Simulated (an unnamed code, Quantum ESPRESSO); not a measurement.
# ZnO (zincite): modes at Γ and the response to a field

Which modes does ZnO (zincite) have at the zone centre?

Calculated with Quantum ESPRESSO 7.5; DFT LDA, scalar-relativistic, plane waves, JTH PAW pseudopotentials.

Experimental background.

“Local structures of polar wurtzites Zn1-xMgxO studied by Raman and 67Zn/25Mg NMR spectroscopies and by total neutron scattering” (2008, arxiv:0808.0492) reports for ZnO, wurtzite, by time-of-flight neutron powder diffraction (polycrystalline, from oxalate precursor, 298 K): lattice constant a (a, Rietveld) 3.24945 ± 1e-05 Å; lattice constant c (c, Rietveld) 5.20574 ± 3e-05 Å.

For ZnO, wurtzite (single microrod grown by vapour-phase transport, unstrained, light polarised perpendicular to c, 300 K), “Two Photon–Pumped Whispering‐Gallery Mode Lasing and Dynamic Regulation” (2019, pmc:6864518) gives, by polarised confocal micro-Raman, 532 nm: Raman mode (E2(low)) 95 cm⁻¹ [single microrod on PET; all modes in this set lie about 4 cm-1 below usual ZnO values …]; Raman mode (A1(TO)) 374 cm⁻¹ [single microrod on PET; all modes in this set lie about 4 cm-1 below usual ZnO values …]; Raman mode (E2(high)) 434.6 cm⁻¹ [single microrod on PET; all modes in this set lie about 4 cm-1 below usual ZnO values …].

**1. The starting structure**

Symmetry: P6_3mc, No. 186, hexagonal system. The conventional cell has a = 3.249 Å, b = 3.249 Å, c = 5.206 Å, α = 90.00°, β = 90.00°, γ = 120.00°. Nearest to Zn lie 4 O at 1.97 to 1.98 Å. Nearest to O lie 4 Zn at 1.97 to 1.98 Å. Farther neighbours and most contacts between anions are not listed.

**2. A first look**

A cheap run with smearing and empty bands tells whether the crystal has a gap, which decides between fixed occupations and smearing later on.

Contents of probe.in:

```
 &control
    calculation='scf',
    prefix='x',
    outdir='./tmp',
    pseudo_dir='./pseudo',
    tprnfor=.true.,
    tstress=.true.,
    verbosity='high',
 /
 &system
    ibrav=0,
    nat=4,
    ntyp=2,
    ecutwfc=50.0,
    ecutrho=250.0,
    occupations='smearing',
    smearing='gaussian',
    degauss=0.01,
 /
 &electrons
    conv_thr=1.0d-07,
    mixing_beta=0.7,
    electron_maxstep=100,
 /
ATOMIC_SPECIES
 Zn     65.3800  Zn.upf
 O      15.9990  O.upf
CELL_PARAMETERS angstrom
     3.249308000    0.000000000    0.000000000
    -1.624654000    2.813983270    0.000000000
     0.000000000    0.000000000    5.205709000
ATOMIC_POSITIONS crystal
 Zn     0.333333330   0.666666670   0.500000000
 Zn     0.666666670   0.333333330   0.000000000
 O      0.666666670   0.333333330   0.379010000
 O      0.333333330   0.666666670   0.879010000
K_POINTS automatic
 6 6 4 0 0 0
```

The run is started by

```bash
> OMP_NUM_THREADS=1 mpirun -n 4 pw.x -nk 4 -in probe.in > probe.out
```

What it wrote:

```text
[banners, grids, parts of the stress and lines that vanish by symmetry left out]
Program PWSCF v.7.5
     file Zn.upf: wavefunction(s)  0S 0P 0P 3D 0D renormalized
     file O.upf: wavefunction(s)  0S 2P 0P renormalized
[...]
kinetic-energy cutoff     =      50.0000  Ry
     charge density cutoff     =     250.0000  Ry
     scf convergence threshold =      1.0E-07
[...]
Exchange-correlation= SLA PW NOGX NOGC
                           (   1   4   0   0   0   0   0)
[...]
12 Sym. Ops. (no inversion) found ( 6 have fractional translation)
[...]
(     0          1          0      )
                  (     0          0          1      )
[...]
(  0.0000000  1.0000000  0.0000000 )
                  (  0.0000000  0.0000000  1.0000000 )
[...]
(     0         -1          0      )       ( -0.0000000 )
[...]
(     0          0          1      )
[...]
( -0.8660254 -0.5000000  0.0000000 )
                  (  0.0000000  0.0000000  1.0000000 )
[...]
number of k points=    21  Gaussian smearing, width (Ry)=  0.0100
[...]
End of self-consistent calculation
[...]
the Fermi energy is     8.2041 ev
!    total energy              =    -558.62167317 Ry
[...]
convergence has been achieved in  10 iterations
[...]
atom    1 type  1   force =    -0.00000000   -0.00000000   -0.00196660
     atom    2 type  1   force =     0.00000000    0.00000000   -0.00196660
     atom    3 type  2   force =     0.00000000    0.00000000    0.00196660
     atom    4 type  2   force =    -0.00000000   -0.00000000    0.00196660
[...]
Total force =     0.003933     Total SCF correction =     0.000019
[...]
total   stress  (Ry/bohr**3)                   (kbar)     P=      -78.03
[...]
XML data file, charge density, pseudopotentials, collected wavefunctions

   JOB DONE.
```

Wall time 7.4 s (4 MPI ranks of Arm Neoverse V1, shared host).

Read from the output:

```
volume per atom   : 11.90 Å³
pressure          : -7.803 GPa
gap on the k-mesh : 0.7267 eV
```

A gap of 0.73 eV opens on this mesh, so the crystal is taken as an insulator; the start stands at -7.8 GPa.

**3. Relaxation**

The relaxation runs at a cutoff a fifth above that of the response, since stress converges more slowly with the basis than frequencies do. Forces and stress are brought to rest with tight thresholds.

Contents of relax.in:

```
 &control
    calculation='vc-relax',
    prefix='x',
    outdir='./tmp',
    pseudo_dir='./pseudo',
    tprnfor=.true.,
    tstress=.true.,
    forc_conv_thr=2.0d-05,
    etot_conv_thr=1.0d-07,
    nstep=40,
 /
 &system
    ibrav=0,
    nat=4,
    ntyp=2,
    ecutwfc=60,
    ecutrho=300.0,
    occupations='fixed',
    nbnd=20,
 /
 &electrons
    conv_thr=1.0d-11,
    mixing_beta=0.7,
    electron_maxstep=100,
 /
 &ions
 /
 &cell
    press_conv_thr=0.2,
 /
ATOMIC_SPECIES
 Zn     65.3800  Zn.upf
 O      15.9990  O.upf
CELL_PARAMETERS angstrom
     3.249308000    0.000000000    0.000000000
    -1.624654000    2.813983270    0.000000000
     0.000000000    0.000000000    5.205709000
ATOMIC_POSITIONS crystal
 Zn     0.333333330   0.666666670   0.500000000
 Zn     0.666666670   0.333333330   0.000000000
 O      0.666666670   0.333333330   0.379010000
 O      0.333333330   0.666666670   0.879010000
K_POINTS automatic
 9 9 6 0 0 0
```

The run is started by

```bash
> OMP_NUM_THREADS=1 mpirun -n 4 pw.x -nk 4 -in relax.in > relax.out
```

What it wrote:

```text
[banners, grids, parts of the stress and lines that vanish by symmetry left out]
[banner, memory and clock lines left out]
Program PWSCF v.7.5

[...]
kinetic-energy cutoff     =      60.0000  Ry
     charge density cutoff     =     300.0000  Ry
     scf convergence threshold =      1.0E-11
[...]
energy convergence thresh.=      1.0E-07
     force convergence thresh. =      2.0E-05
     press convergence thresh. =      2.0E-01
     Exchange-correlation= SLA PW NOGX NOGC
                           (   1   4   0   0   0   0   0)
[...]
12 Sym. Ops. (no inversion) found ( 6 have fractional translation)
[...]
number of k points=    48
[...]
End of self-consistent calculation
[...]
highest occupied, lowest unoccupied level (ev):     7.8288    8.5584
!    total energy              =    -558.62453106 Ry
[...]
convergence has been achieved in  15 iterations
[...]
atom    1 type  1   force =    -0.00000000   -0.00000000   -0.00196863
     atom    2 type  1   force =    -0.00000000   -0.00000000   -0.00196863
     atom    3 type  2   force =     0.00000000    0.00000000    0.00196863
     atom    4 type  2   force =    -0.00000000    0.00000000    0.00196863
     Total force =     0.003937     Total SCF correction =     0.000000
[...]
total   stress  (Ry/bohr**3)                   (kbar)     P=      -79.13
[...]
number of bfgs steps    =   0
[...]
CELL_PARAMETERS (angstrom)
[...]
ATOMIC_POSITIONS (crystal)
Zn               0.3333333300        0.6666666700        0.4997998824
Zn               0.6666666700        0.3333333300       -0.0002001176
O                0.6666666700        0.3333333300        0.3792101176
O                0.3333333300        0.6666666700        0.8792101176
[...]
New effective cutoffs (rho, wfc):  308.43   61.77
[...]
End of self-consistent calculation
[...]
highest occupied, lowest unoccupied level (ev):     8.5046    9.2948
!    total energy              =    -558.62908218 Ry
[...]
convergence has been achieved in  28 iterations
[...]
atom    1 type  1   force =    -0.00000000    0.00000000   -0.00080876
     atom    2 type  1   force =     0.00000000   -0.00000000   -0.00080876
     atom    3 type  2   force =     0.00000000   -0.00000000    0.00080876
     atom    4 type  2   force =    -0.00000000   -0.00000000    0.00080876
     Total force =     0.001618     Total SCF correction =     0.000000
[...]
total   stress  (Ry/bohr**3)                   (kbar)     P=      -21.85
[...]
number of bfgs steps    =   1
[...]
CELL_PARAMETERS (angstrom)
[...]
ATOMIC_POSITIONS (crystal)
[...]
New effective cutoffs (rho, wfc):  311.95   62.50
[...]
End of self-consistent calculation
[...]
highest occupied, lowest unoccupied level (ev):     8.7681    9.5786
!    total energy              =    -558.62941139 Ry
[...]
convergence has been achieved in  27 iterations
[...]
atom    1 type  1   force =     0.00000000   -0.00000000    0.00040049
     atom    2 type  1   force =    -0.00000000   -0.00000000    0.00040049
     atom    3 type  2   force =     0.00000000    0.00000000   -0.00040049
     atom    4 type  2   force =    -0.00000000   -0.00000000   -0.00040049
     Total force =     0.000801     Total SCF correction =     0.000000
[...]
total   stress  (Ry/bohr**3)                   (kbar)     P=        2.71
[...]
!    total energy              =    -558.62942791 Ry
[...]
convergence has been achieved in   9 iterations
[...]
Total force =     0.000568     Total SCF correction =     0.000001
[...]
total   stress  (Ry/bohr**3)                   (kbar)     P=       -0.63
[...]
number of bfgs steps    =   6
[...]
highest occupied, lowest unoccupied level (ev):     8.7381    9.5407
!    total energy              =    -558.62942856 Ry
[...]
convergence has been achieved in  18 iterations
[...]
Total force =     0.000229     Total SCF correction =     0.000000
[...]
total   stress  (Ry/bohr**3)                   (kbar)     P=       -0.27
[...]
number of bfgs steps    =   7
[...]
New effective cutoffs (rho, wfc):  312.19   62.59
[...]
highest occupied, lowest unoccupied level (ev):     8.7405    9.5435
!    total energy              =    -558.62942872 Ry
[...]
convergence has been achieved in  17 iterations
[...]
Total force =     0.000015     Total SCF correction =     0.000000
[...]
total   stress  (Ry/bohr**3)                   (kbar)     P=       -0.07
[...]
number of bfgs steps    =   8
[...]
CELL_PARAMETERS (angstrom)
[...]
ATOMIC_POSITIONS (crystal)
[...]
New effective cutoffs (rho, wfc):  312.19   62.59
[...]
End of self-consistent calculation
[...]
highest occupied, lowest unoccupied level (ev):     8.7412    9.5444
!    total energy              =    -558.62942872 Ry
[...]
convergence has been achieved in  25 iterations
[...]
atom    1 type  1   force =    -0.00000000    0.00000000   -0.00000261
     atom    2 type  1   force =    -0.00000000   -0.00000000   -0.00000261
     atom    3 type  2   force =     0.00000000    0.00000000    0.00000261
     atom    4 type  2   force =     0.00000000    0.00000000    0.00000261
     Total force =     0.000005     Total SCF correction =     0.000000
[...]
total   stress  (Ry/bohr**3)                   (kbar)     P=        0.02
[...]
bfgs converged in  10 scf cycles and   9 bfgs steps
[...]
End of BFGS Geometry Optimization
     Final enthalpy           =    -558.6294287227 Ry
     File ./tmp/x.bfgs deleted, as requested
[...]
CELL_PARAMETERS (angstrom)
[...]
ATOMIC_POSITIONS (crystal)
[...]
O                0.6666666700        0.3333333300        0.3786775293
O                0.3333333300        0.6666666700        0.8786775293
[...]
Final scf calculation at the relaxed structure.
[...]
kinetic-energy cutoff     =      60.0000  Ry
     charge density cutoff     =     300.0000  Ry
     scf convergence threshold =      1.0E-13
[...]
press convergence thresh. =      2.0E-01
     Exchange-correlation= SLA PW NOGX NOGC
                           (   1   4   0   0   0   0   0)
[...]
12 Sym. Ops. (no inversion) found ( 6 have fractional translation)
[...]
number of k points=    48
[...]
c_bands:  1 eigenvalues not converged
     c_bands:  1 eigenvalues not converged
     c_bands:  1 eigenvalues not converged
     c_bands:  1 eigenvalues not converged
     c_bands:  1 eigenvalues not converged
     c_bands:  1 eigenvalues not converged
[...]
End of self-consistent calculation
[...]
highest occupied, lowest unoccupied level (ev):     8.7413    9.5443
!    total energy              =    -558.62891990 Ry
[...]
convergence has been achieved in  16 iterations
[...]
atom    1 type  1   force =    -0.00000000   -0.00000000   -0.00000619
     atom    2 type  1   force =    -0.00000000    0.00000000   -0.00000619
     atom    3 type  2   force =    -0.00000000    0.00000000    0.00000619
     atom    4 type  2   force =     0.00000000   -0.00000000    0.00000619
     Total force =     0.000012     Total SCF correction =     0.000000
[...]
total   stress  (Ry/bohr**3)                   (kbar)     P=       -0.63
[...]
XML data file, charge density, pseudopotentials, collected wavefunctions
```

Run time: 4.4 min. Hardware: 4 MPI ranks.

Step by step:

```tsv
step	energy less that of the first step (eV)	largest force (eV/Å)	pressure (GPa)	volume (Å³)
1	0.0000	0.0506	-7.91	47.60
2	-0.0619	0.0208	-2.19	45.70
3	-0.0664	0.0103	0.27	45.01
4	-0.0665	0.0111	0.02	45.08
5	-0.0665	0.0123	-0.05	45.10
6	-0.0666	0.0120	-0.09	45.11
7	-0.0666	0.0073	-0.06	45.11
8	-0.0666	0.0029	-0.03	45.10
9	-0.0666	0.0002	-0.01	45.09
10	-0.0666	0.0001	0.00	45.09
11	-0.0597	0.0002	-0.06	45.09
```

```tsv
conventional cell, symmetrised	before	after	change
a (Å)	3.249	3.181	-2.1 %
b (Å)	3.249	3.181	-2.1 %
c (Å)	5.206	5.144	-1.2 %
volume (Å³/atom)	11.90	11.27	-5.3 %
```

The last row of the table of steps is pw.x's closing run on a basis chosen anew for the final cell, so its energy can jump.

Numbers from this step:

- volume per atom: 11.27 Å³
- pressure: -0.06333 GPa
- gap on the k-mesh: 0.8030 eV

The volume changes by -5.3 % from the cell with which this run began.

**4. Ground state**

The response is built on this ground state, so it is converged far tighter than an energy would need. With a gap, occupations are fixed, which also allows the response to an electric field.

Contents of scf.in:

```
 &control
    calculation='scf',
    prefix='x',
    outdir='./tmp',
    pseudo_dir='./pseudo',
    tprnfor=.true.,
    tstress=.true.,
 /
 &system
    ibrav=0,
    nat=4,
    ntyp=2,
    ecutwfc=50.0,
    ecutrho=250.0,
    occupations='fixed',
    nbnd=20,
 /
 &electrons
    conv_thr=1.0d-12,
    mixing_beta=0.7,
    electron_maxstep=100,
 /
ATOMIC_SPECIES
 Zn     65.3800  Zn.upf
 O      15.9990  O.upf
CELL_PARAMETERS angstrom
     3.181331176    0.000000000    0.000000000
    -1.590665588    2.755113616    0.000000000
     0.000000000    0.000000000    5.144038139
ATOMIC_POSITIONS crystal
 Zn     0.333333333   0.666666667   0.500332471
 Zn     0.666666667   0.333333333   0.000332471
 O      0.666666667   0.333333333   0.378677529
 O      0.333333333   0.666666667   0.878677529
K_POINTS automatic
 9 9 6 0 0 0
```

The run is started by

```bash
> OMP_NUM_THREADS=1 mpirun -n 4 pw.x -nk 4 -in scf.in > scf.out
```

What it wrote:

```text
[banners, grids, parts of the stress and lines that vanish by symmetry left out]
[banner, memory and clock lines left out]
Program PWSCF v.7.5

[...]
kinetic-energy cutoff     =      50.0000  Ry
     charge density cutoff     =     250.0000  Ry
     scf convergence threshold =      1.0E-12
[...]
Exchange-correlation= SLA PW NOGX NOGC
                           (   1   4   0   0   0   0   0)
[...]
12 Sym. Ops. (no inversion) found ( 6 have fractional translation)
[...]
number of k points=    48
[...]
End of self-consistent calculation
[...]
highest occupied, lowest unoccupied level (ev):     8.7421    9.5439
!    total energy              =    -558.62623968 Ry
[...]
convergence has been achieved in  18 iterations
[...]
atom    1 type  1   force =     0.00000000    0.00000000   -0.00000273
     atom    2 type  1   force =     0.00000000   -0.00000000   -0.00000273
     atom    3 type  2   force =    -0.00000000   -0.00000000    0.00000273
     atom    4 type  2   force =     0.00000000    0.00000000    0.00000273
     Total force =     0.000005     Total SCF correction =     0.000000
[...]
total   stress  (Ry/bohr**3)                   (kbar)     P=        0.58
[...]
XML data file, charge density, pseudopotentials, collected wavefunctions
```

The job ended after 19 s (4 MPI ranks; 75 s of CPU time).

This step gave:

```yaml
pressure: 0.05767 GPa
gap_on_the_k_mesh: 0.8018 eV
```

The cell stands at 0.058 GPa, close enough for phonons.

(Part 1 of 4 ends here.)

[Host names and launcher messages were left out of these logs when they were recorded.]

[Logs are printed without paths, hosts, clocks, repeated set-up lines and the standing remarks that a program may print on its own settings, such as how far it seeks lower states.]

[Hosts, paths, dates, database ids (printed as entryN), source tags and the programs' standing remarks are cut or masked in the printed files.]
